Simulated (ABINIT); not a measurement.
# Beyond one shot: ZnSe (Stilleite), part 2 of 3

Wanted: G0W0 and self-consistent gaps of ZnSe (Stilleite), with the cost of the cycles.

ABINIT 10.8.3; LDA and many-body steps on it, plane waves. Known limits of the many-body steps: not at the basis limit; no spin-orbit coupling; coarse k mesh.

So far. Step 4 (G0W0): The gap on the mesh goes from 1.03 eV to 1.99 eV, a correction of +0.96 eV. Step 5 (evGW0, cycle 1): Against G0W0 in ABINIT (4×4×4 mesh, 159 bands, screening to 179.6 eV, Godby-Needs plasmon pole), the gap moves by +0.228 eV. This first cycle still uses the starting levels; it takes the full correction, at all points of the mesh, and its linearised value is 1.990 eV.

## (6) evGW0, cycle 2

Level of this step: evGW0 on LDA, plane waves, norm-conserving pseudopotentials (ABINIT).

The corrected levels of the last cycle go back in.

run.abi reads:

```
acell 3*1.0 Angstrom
rprim 
  -0.000000000000 2.833800000000 2.833800000000
  2.833800000000 -0.000000000000 2.833800000000
  2.833800000000 2.833800000000 0.000000000000
ntypat 2
znucl 30 34
natom 2
typat 1 2
xred 
  0.000000000000 0.000000000000 0.000000000000
  0.250000000000 0.250000000000 0.250000000000
pp_dirpath "pseudos"
pseudos "Zn.upf, Se.upf"
ecut 48
ngkpt 4 4 4
nshiftk 1
shiftk 0 0 0
kptopt 1
chksymbreak 0
istwfk *1
occopt 1
irdwfk 1
optdriver 4
nband 159
gwcalctyp 10
ecutsigx 48
symsigma 1
nkptgw 8
kptgw 
  0.0000000000 0.0000000000 0.0000000000
  0.2500000000 0.0000000000 0.0000000000
  0.5000000000 0.0000000000 0.0000000000
  0.2500000000 0.2500000000 0.0000000000
  0.5000000000 0.2500000000 0.0000000000
  -0.2500000000 0.2500000000 0.0000000000
  0.5000000000 0.5000000000 0.0000000000
  -0.2500000000 0.5000000000 0.2500000000
bdgw 
  15 32
  15 32
  15 32
  15 32
  15 32
  15 32
  15 32
  15 32
ecuteps 6.6
irdscr 1
ppmodel 1
irdqps 1
indata_prefix "in"
outdata_prefix "out"
tmpdata_prefix "tmp"
```

On the command line:

```bash
OMP_NUM_THREADS=1 mpirun -n 4 abinit run.abi > log
```

What it wrote:

```text
.Version 10.8.3 of ABINIT. v10.8.2 released Aug 2026.

 Symmetries : space group F-4 3 m (#216); Bravais cF (face-center cubic)
[... echo of the input left out ...]
== DATASET  1 ==================================================================
-   mpi_nproc: 4, omp_nthreads: 1 (-1 if OMP is not activated)

--- !DatasetInfo
iteration_state: {dtset: 1, }
dimensions: {natom: 2, nkpt: 8, mband: 159, nsppol: 1, nspinor: 1, nspden: 1, mpw: 4910, }
cutoff_energies: {ecut:  48.0, pawecutdg:  -1.0, }
[...]
.  kptgw no:  3; Maximum DeltaE = (   0.046   0.000) for band index: 16
[...]
.  kptgw no:  7; Maximum DeltaE = (   0.014  -0.108) for band index: 14
.  kptgw no:  8; Maximum DeltaE = (   0.028  -0.004) for band index:  1

== END DATASET(S) ==============================================================
================================================================================

 -outvars: echo values of variables after computation  --------
           etotal      0.0000000000E+00
            nband         159
             nkpt           8
          spgroup         216
 [... the other variables as echoed above ...]

 Calculation completed.
```

Elapsed: 6.8 min, on 4 MPI ranks of Arm Neoverse V1, shared host; peak memory 2 GiB; 27 min of CPU time.

Numbers from this step:

```yaml
quasiparticle_gap_on_the_mesh: 2.119 eV
gap_of_the_density_functional_on_the_mesh: 1.028 eV
k_of_the_valence_top: 0, 0, 0
k_of_the_conduction_bottom: 0, 0, 0
least_direct_quasiparticle_gap_on_the_computed_points: 2.119 eV
```

Against the cycle before, the gap moves by −0.099 eV.

## (7) evGW0, cycle 3

run.abi is that of step 6.

What it wrote:

```text
.Version 10.8.3 of ABINIT. v10.8.2 released Aug 2026.

 Symmetries : space group F-4 3 m (#216); Bravais cF (face-center cubic)
[... echo of the input left out ...]
== DATASET  1 ==================================================================
-   mpi_nproc: 4, omp_nthreads: 1 (-1 if OMP is not activated)

--- !DatasetInfo
iteration_state: {dtset: 1, }
dimensions: {natom: 2, nkpt: 8, mband: 159, nsppol: 1, nspinor: 1, nspden: 1, mpw: 4910, }
cutoff_energies: {ecut:  48.0, pawecutdg:  -1.0, }
[...]
.  kptgw no:  3; Maximum DeltaE = (  -0.002  -0.000) for band index: 16
[...]
.  kptgw no:  7; Maximum DeltaE = (  -0.007  -0.003) for band index: 12
.  kptgw no:  8; Maximum DeltaE = (  -0.006   0.000) for band index:  4

== END DATASET(S) ==============================================================
================================================================================

 -outvars: echo values of variables after computation  --------
           etotal      0.0000000000E+00
            nband         159
             nkpt           8
          spgroup         216
 [... the other variables as echoed above ...]

 Calculation completed.
```

Wall time 6.8 min (4 MPI ranks); peak memory 2 GiB; 27 min of CPU time.

Numbers from this step:

```yaml
quasiparticle_gap_on_the_mesh: 2.128 eV
gap_of_the_density_functional_on_the_mesh: 1.028 eV
k_of_the_valence_top: 0, 0, 0
k_of_the_conduction_bottom: 0, 0, 0
least_direct_quasiparticle_gap_on_the_computed_points: 2.128 eV
```

Against the cycle before, the gap moves by +0.009 eV.

## (8) Screening, 4×4×4 mesh, 159 bands, screening to 179.6 eV

This step: RPA screening on LDA, plane waves, norm-conserving pseudopotentials.

run.abi reads:

```
acell 3*1.0 Angstrom
rprim 
  -0.000000000000 2.833800000000 2.833800000000
  2.833800000000 -0.000000000000 2.833800000000
  2.833800000000 2.833800000000 0.000000000000
ntypat 2
znucl 30 34
natom 2
typat 1 2
xred 
  0.000000000000 0.000000000000 0.000000000000
  0.250000000000 0.250000000000 0.250000000000
pp_dirpath "pseudos"
pseudos "Zn.upf, Se.upf"
ecut 48
ngkpt 4 4 4
nshiftk 1
shiftk 0 0 0
kptopt 1
chksymbreak 0
istwfk *1
occopt 1
irdwfk 1
optdriver 3
nband 159
ecuteps 6.6
inclvkb 2
awtr 1
symchi 1
gwcalctyp 10
mbpt_sciss 1.144 eV
nqptdm 1
qptdm 
  0 0 0
indata_prefix "in"
outdata_prefix "out"
tmpdata_prefix "tmp"
```

What it wrote:

```text
.Version 10.8.3 of ABINIT. v10.8.2 released Aug 2026.

 Symmetries : space group F-4 3 m (#216); Bravais cF (face-center cubic)
[... echo of the input left out ...]
== DATASET  1 ==================================================================
-   mpi_nproc: 4, omp_nthreads: 1 (-1 if OMP is not activated)

--- !DatasetInfo
iteration_state: {dtset: 1, }
dimensions: {natom: 2, nkpt: 8, mband: 159, nsppol: 1, nspinor: 1, nspden: 1, mpw: 4910, }
cutoff_energies: {ecut:  48.0, pawecutdg:  -1.0, }
electrons: {nelect:   4.40000000E+01, charge:   0.00000000E+00, occopt:   1.00000000E+00, tsmear:   1.00000000E-02, }

 SCREENING: Calculation of the susceptibility and dielectric matrices

 Based on a program developped by R.W. Godby, V. Olevano, G. Onida, and L. Reining.
 Incorporated in ABINIT by V. Olevano, G.-M. Rignanese, and M. Torrent.
.Using double precision arithmetic ; gwpc =  8

[... cell and pseudopotentials left out ...]
--------------------------------------------------------------------------------

 ==== K-mesh for the wavefunctions ====
 Number of points in the irreducible wedge :     8
[... list of points left out ...]
 Together with 24 symmetry operations and time-reversal symmetry
 yields    64 points in the full Brillouin Zone.

 ==== Q-mesh for the screening function ====
 Number of points in the irreducible wedge :     8
[... list of points left out ...]
 Together with 24 symmetry operations and time-reversal symmetry
 yields    64 points in the full Brillouin Zone.

 setmesh: FFT mesh size selected  =    32x   32x   32
          total number of points  =        32768

 vcoul_init : cutoff-mode = AUXILIARY_FUNCTION
 q-points for optical limit:   1
     1)      0.000010    0.000020    0.000030

 Dielectric matrix will be calculated only for some
 selected q points provided by the user through the input variables
 nqptdm and qptdm

- screening: taking advantage of time-reversal symmetry
- Maximum band index for partially occupied states nbvw = 22
- Remaining bands to be divided among processors   nbcw = 137
- Number of bands treated by each node ~34

 rdqps: reading QP wavefunctions of the previous step
        looking for file in_QPS
 file not found, 1st iteration initialized with KS eigenelements

 screening : performing a first self-consistency
 update of the energies in W by a scissor operator
 applying a scissor operator of [eV] :   1.144

 Number of electrons calculated from density =   44.0000; Expected =   44.0000
 average of density, n =  0.143258
 r_s =    1.1856
 omega_plasma =   36.5103 [eV]

 calculating chi0 at frequencies [eV] :
  1    0.000000E+00    0.000000E+00
  2    0.000000E+00    3.651025E+01

--------------------------------------------------------------------------------
  q-point number  1        q = ( 0.000000, 0.000000, 0.000000) [r.l.u.]
--------------------------------------------------------------------------------
[... chi0 elements left out ...]
 For q-point:  0.000010 0.000020 0.000030
  dielectric constant =  12.4238
  dielectric constant without local fields =  13.1488

  Average fulfillment of the sum rule on Im[epsilon] for q-point    1 :     45.94  [%]
[... wings left out ...]
== END DATASET(S) ==============================================================
================================================================================

 -outvars: echo values of variables after computation  --------
           etotal      0.0000000000E+00
            nband         159
             nkpt           8
          spgroup         216
 [... the other variables as echoed above ...]

 Calculation completed.
```

Run time: 17 s. Hardware: 4 MPI ranks; peak memory 1.3 GiB.

This step gave:

```
ε∞ with local fields, on this mesh, along the program's q direction : 12.42
the same without local fields                                       : 13.15
plasma frequency                                                    : 36.51 eV
plane waves in the screening matrix                                 : 259
```

This screening uses the functional's bands under a rigid shift, the mean opening of the cycle before.

## (9) Screening, 4×4×4 mesh, 159 bands, screening to 179.6 eV

This step: RPA screening on LDA from quasiparticle energies, plane waves, norm-conserving pseudopotentials.

run.abi, as its differences from that of step 8:

```diff
@@ -29,7 +29,13 @@
 symchi 1
+irdqps 1
 gwcalctyp 10
-mbpt_sciss 1.144 eV
-nqptdm 1
+nqptdm 7
 qptdm 
-  0 0 0
+  0.2500000000 0.0000000000 0.0000000000
+  0.5000000000 0.0000000000 0.0000000000
+  0.2500000000 0.2500000000 0.0000000000
+  0.5000000000 0.2500000000 0.0000000000
+  -0.2500000000 0.2500000000 0.0000000000
+  0.5000000000 0.5000000000 0.0000000000
+  -0.2500000000 0.5000000000 0.2500000000
 indata_prefix "in"
```

mrgscr.stdin reads:

```
2
merged
q0_SCR
out_SCR
1
```

On the command line:

```bash
OMP_NUM_THREADS=1 mpirun -n 4 abinit run.abi > log; mrgscr < mrgscr.stdin
```

What it wrote:

```text
.Version 10.8.3 of ABINIT. v10.8.2 released Aug 2026.

 Symmetries : space group F-4 3 m (#216); Bravais cF (face-center cubic)
[... echo of the input left out ...]
== DATASET  1 ==================================================================
-   mpi_nproc: 4, omp_nthreads: 1 (-1 if OMP is not activated)

--- !DatasetInfo
iteration_state: {dtset: 1, }
dimensions: {natom: 2, nkpt: 8, mband: 159, nsppol: 1, nspinor: 1, nspden: 1, mpw: 4910, }
cutoff_energies: {ecut:  48.0, pawecutdg:  -1.0, }
[...]
q-point number  1        q = ( 0.250000, 0.000000, 0.000000) [r.l.u.]
--------------------------------------------------------------------------------
[... chi0 elements left out ...]
  Average fulfillment of the sum rule on Im[epsilon] for q-point    2 :     54.90  [%]

--------------------------------------------------------------------------------
  q-point number  2        q = ( 0.500000, 0.000000, 0.000000) [r.l.u.]
--------------------------------------------------------------------------------
[... chi0 elements left out ...]
  Average fulfillment of the sum rule on Im[epsilon] for q-point    3 :     50.84  [%]

 [... 5 further q-points ...]
```

Wall time 75 s (4 MPI ranks); peak memory 1.4 GiB.

This step gave:

* plasma frequency: 36.51 eV
* plane waves in the screening matrix: 259

This screening reads the quasiparticle levels of the cycle before.

## (10) evGW, cycle 1

This step: evGW on LDA, plane waves, norm-conserving pseudopotentials.

run.abi, as its differences from that of step 9:

```diff
@@ -23,12 +23,10 @@
 irdwfk 1
-optdriver 3
+optdriver 4
 nband 159
-ecuteps 6.6
-inclvkb 2
-awtr 1
-symchi 1
-irdqps 1
 gwcalctyp 10
-nqptdm 7
-qptdm 
+ecutsigx 48
+symsigma 1
+nkptgw 8
+kptgw 
+  0.0000000000 0.0000000000 0.0000000000
   0.2500000000 0.0000000000 0.0000000000
@@ -40,2 +38,15 @@
   -0.2500000000 0.5000000000 0.2500000000
+bdgw 
+  15 32
+  15 32
+  15 32
+  15 32
+  15 32
+  15 32
+  15 32
+  15 32
+ecuteps 6.6
+irdscr 1
+ppmodel 1
+irdqps 1
 indata_prefix "in"
```

On the command line:

```bash
OMP_NUM_THREADS=1 mpirun -n 4 abinit run.abi > log
```

What it wrote:

```text
.Version 10.8.3 of ABINIT. v10.8.2 released Aug 2026.

 Symmetries : space group F-4 3 m (#216); Bravais cF (face-center cubic)
[... echo of the input left out ...]
== DATASET  1 ==================================================================
-   mpi_nproc: 4, omp_nthreads: 1 (-1 if OMP is not activated)

--- !DatasetInfo
iteration_state: {dtset: 1, }
dimensions: {natom: 2, nkpt: 8, mband: 159, nsppol: 1, nspinor: 1, nspden: 1, mpw: 4910, }
cutoff_energies: {ecut:  48.0, pawecutdg:  -1.0, }
[...]
.  kptgw no:  3; Maximum DeltaE = (  -0.230   0.000) for band index:  1
[...]
.  kptgw no:  7; Maximum DeltaE = (  -0.233   0.000) for band index: 18
.  kptgw no:  8; Maximum DeltaE = (  -0.096   0.000) for band index:  4

== END DATASET(S) ==============================================================
================================================================================

 -outvars: echo values of variables after computation  --------
           etotal      0.0000000000E+00
            nband         159
             nkpt           8
          spgroup         216
 [... the other variables as echoed above ...]

 Calculation completed.
```

The job ended after 6.8 min (4 MPI ranks; peak memory 2 GiB).

Numbers from this step:

* quasiparticle gap on the mesh: 2.337 eV
* gap of the density functional on the mesh: 1.028 eV
* k of the valence top: 0, 0, 0
* k of the conduction bottom: 0, 0, 0
* least direct quasiparticle gap on the computed points: 2.337 eV

Against G0W0 in ABINIT (4×4×4 mesh, 159 bands, screening to 179.6 eV, Godby-Needs plasmon pole), the gap moves by +0.347 eV.

## (11) Screening, 4×4×4 mesh, 159 bands, screening to 179.6 eV

This step: RPA screening on LDA, plane waves, norm-conserving pseudopotentials.

run.abi reads:

```
acell 3*1.0 Angstrom
rprim 
  -0.000000000000 2.833800000000 2.833800000000
  2.833800000000 -0.000000000000 2.833800000000
  2.833800000000 2.833800000000 0.000000000000
ntypat 2
znucl 30 34
natom 2
typat 1 2
xred 
  0.000000000000 0.000000000000 0.000000000000
  0.250000000000 0.250000000000 0.250000000000
pp_dirpath "pseudos"
pseudos "Zn.upf, Se.upf"
ecut 48
ngkpt 4 4 4
nshiftk 1
shiftk 0 0 0
kptopt 1
chksymbreak 0
istwfk *1
occopt 1
irdwfk 1
optdriver 3
nband 159
ecuteps 6.6
inclvkb 2
awtr 1
symchi 1
gwcalctyp 10
mbpt_sciss 1.380 eV
nqptdm 1
qptdm 
  0 0 0
indata_prefix "in"
outdata_prefix "out"
tmpdata_prefix "tmp"
```

What it wrote:

```text
.Version 10.8.3 of ABINIT. v10.8.2 released Aug 2026.

 Symmetries : space group F-4 3 m (#216); Bravais cF (face-center cubic)
[... echo of the input left out ...]
== DATASET  1 ==================================================================
-   mpi_nproc: 4, omp_nthreads: 1 (-1 if OMP is not activated)

--- !DatasetInfo
iteration_state: {dtset: 1, }
dimensions: {natom: 2, nkpt: 8, mband: 159, nsppol: 1, nspinor: 1, nspden: 1, mpw: 4910, }
cutoff_energies: {ecut:  48.0, pawecutdg:  -1.0, }
[...]
[... chi0 elements left out ...]
 For q-point:  0.000010 0.000020 0.000030
  dielectric constant =  11.6869
  dielectric constant without local fields =  12.3702

  Average fulfillment of the sum rule on Im[epsilon] for q-point    1 :     46.15  [%]
[... wings left out ...]
== END DATASET(S) ==============================================================
================================================================================

 -outvars: echo values of variables after computation  --------
           etotal      0.0000000000E+00
            nband         159
             nkpt           8
          spgroup         216
 [... the other variables as echoed above ...]

 Calculation completed.
```

Wall time 16 s (4 MPI ranks); peak memory 1.4 GiB; 66 s of CPU time.

This step gave:

```yaml
eps_infinity_with_local_fields_on_this_mesh_along_the_program_s_q_direction: 11.69
the_same_without_local_fields: 12.37
plasma_frequency: 36.51 eV
plane_waves_in_the_screening_matrix: 259
```

This screening uses the functional's bands under a rigid shift, the mean opening of the cycle before.

## (12) Screening, 4×4×4 mesh, 159 bands, screening to 179.6 eV

This step: RPA screening on LDA from quasiparticle energies, plane waves, norm-conserving pseudopotentials.

run.abi, as its differences from that of step 11:

```diff
@@ -29,7 +29,13 @@
 symchi 1
+irdqps 1
 gwcalctyp 10
-mbpt_sciss 1.380 eV
-nqptdm 1
+nqptdm 7
 qptdm 
-  0 0 0
+  0.2500000000 0.0000000000 0.0000000000
+  0.5000000000 0.0000000000 0.0000000000
+  0.2500000000 0.2500000000 0.0000000000
+  0.5000000000 0.2500000000 0.0000000000
+  -0.2500000000 0.2500000000 0.0000000000
+  0.5000000000 0.5000000000 0.0000000000
+  -0.2500000000 0.5000000000 0.2500000000
 indata_prefix "in"
```

mrgscr.stdin is that of step 9.

On the command line:

```bash
OMP_NUM_THREADS=1 mpirun -n 4 abinit run.abi > log; mrgscr < mrgscr.stdin
```

What it wrote:

```text
.Version 10.8.3 of ABINIT. v10.8.2 released Aug 2026.

 Symmetries : space group F-4 3 m (#216); Bravais cF (face-center cubic)
[... echo of the input left out ...]
== DATASET  1 ==================================================================
-   mpi_nproc: 4, omp_nthreads: 1 (-1 if OMP is not activated)

--- !DatasetInfo
iteration_state: {dtset: 1, }
dimensions: {natom: 2, nkpt: 8, mband: 159, nsppol: 1, nspinor: 1, nspden: 1, mpw: 4910, }
cutoff_energies: {ecut:  48.0, pawecutdg:  -1.0, }
[...]
q-point number  1        q = ( 0.250000, 0.000000, 0.000000) [r.l.u.]
--------------------------------------------------------------------------------
[... chi0 elements left out ...]
  Average fulfillment of the sum rule on Im[epsilon] for q-point    2 :     55.45  [%]

--------------------------------------------------------------------------------
  q-point number  2        q = ( 0.500000, 0.000000, 0.000000) [r.l.u.]
--------------------------------------------------------------------------------
[... chi0 elements left out ...]
  Average fulfillment of the sum rule on Im[epsilon] for q-point    3 :     51.19  [%]

 [... 5 further q-points ...]
```

It took 76 s on 4 MPI ranks; peak memory 1.4 GiB; 5 min of CPU time.

This step gave:

| Item | Value |
| --- | --- |
| plasma frequency | 36.51 eV |
| plane waves in the screening matrix | 259 |

This screening reads the quasiparticle levels of the cycle before.

## (13) evGW, cycle 2

This step: evGW on LDA, plane waves, norm-conserving pseudopotentials.

run.abi, as its differences from that of step 12:

```diff
@@ -23,12 +23,10 @@
 irdwfk 1
-optdriver 3
+optdriver 4
 nband 159
-ecuteps 6.6
-inclvkb 2
-awtr 1
-symchi 1
-irdqps 1
 gwcalctyp 10
-nqptdm 7
-qptdm 
+ecutsigx 48
+symsigma 1
+nkptgw 8
+kptgw 
+  0.0000000000 0.0000000000 0.0000000000
   0.2500000000 0.0000000000 0.0000000000
@@ -40,2 +38,15 @@
   -0.2500000000 0.5000000000 0.2500000000
+bdgw 
+  15 32
+  15 32
+  15 32
+  15 32
+  15 32
+  15 32
+  15 32
+  15 32
+ecuteps 6.6
+irdscr 1
+ppmodel 1
+irdqps 1
 indata_prefix "in"
```

On the command line:

```bash
OMP_NUM_THREADS=1 mpirun -n 4 abinit run.abi > log
```

What it wrote:

```text
.Version 10.8.3 of ABINIT. v10.8.2 released Aug 2026.

 Symmetries : space group F-4 3 m (#216); Bravais cF (face-center cubic)
[... echo of the input left out ...]
== DATASET  1 ==================================================================
-   mpi_nproc: 4, omp_nthreads: 1 (-1 if OMP is not activated)

--- !DatasetInfo
iteration_state: {dtset: 1, }
dimensions: {natom: 2, nkpt: 8, mband: 159, nsppol: 1, nspinor: 1, nspden: 1, mpw: 4910, }
cutoff_energies: {ecut:  48.0, pawecutdg:  -1.0, }
[...]
.  kptgw no:  3; Maximum DeltaE = (  -0.032   0.000) for band index: 16
[...]
.  kptgw no:  7; Maximum DeltaE = (  -0.008   0.000) for band index:  4
.  kptgw no:  8; Maximum DeltaE = (  -0.012   0.000) for band index:  4

== END DATASET(S) ==============================================================
================================================================================

 -outvars: echo values of variables after computation  --------
           etotal      0.0000000000E+00
            nband         159
             nkpt           8
          spgroup         216
 [... the other variables as echoed above ...]

 Calculation completed.
```

Wall time 6.8 min (4 MPI ranks); peak memory 2 GiB; 27 min of CPU time.

Numbers from this step:

```
quasiparticle gap on the mesh                         : 2.361 eV
gap of the density functional on the mesh             : 1.028 eV
k of the valence top                                  : 0, 0, 0
k of the conduction bottom                            : 0, 0, 0
least direct quasiparticle gap on the computed points : 2.361 eV
```

Against the cycle before, the gap moves by +0.024 eV.

[end of part 2 of 3]

[Paths, hosts, dates, memory and timing lines, banners, echoed tables and standing remarks are left out of the program output.]

[Logs are printed without paths, hosts, clocks, repeated set-up lines and the standing remarks that a program may print on its own settings, such as how far it seeks lower states.]

[Runs of the session that timed out or met a known fault of the program may be left out.]

[Hosts, paths, dates, database ids (printed as entryN), source tags and the programs' standing remarks are cut or masked in the printed files.]

[G0W0 gaps are taken among the corrected bands and points alone; a level outside them can change the order at an edge.]

[Where the unnamed code stands beside ABINIT at settings called matched, ABINIT's density can come from a denser mesh and the files from another edition; pairs whose starting gaps differed by over 0.03 eV were left out, so agreement reads better than it is.]
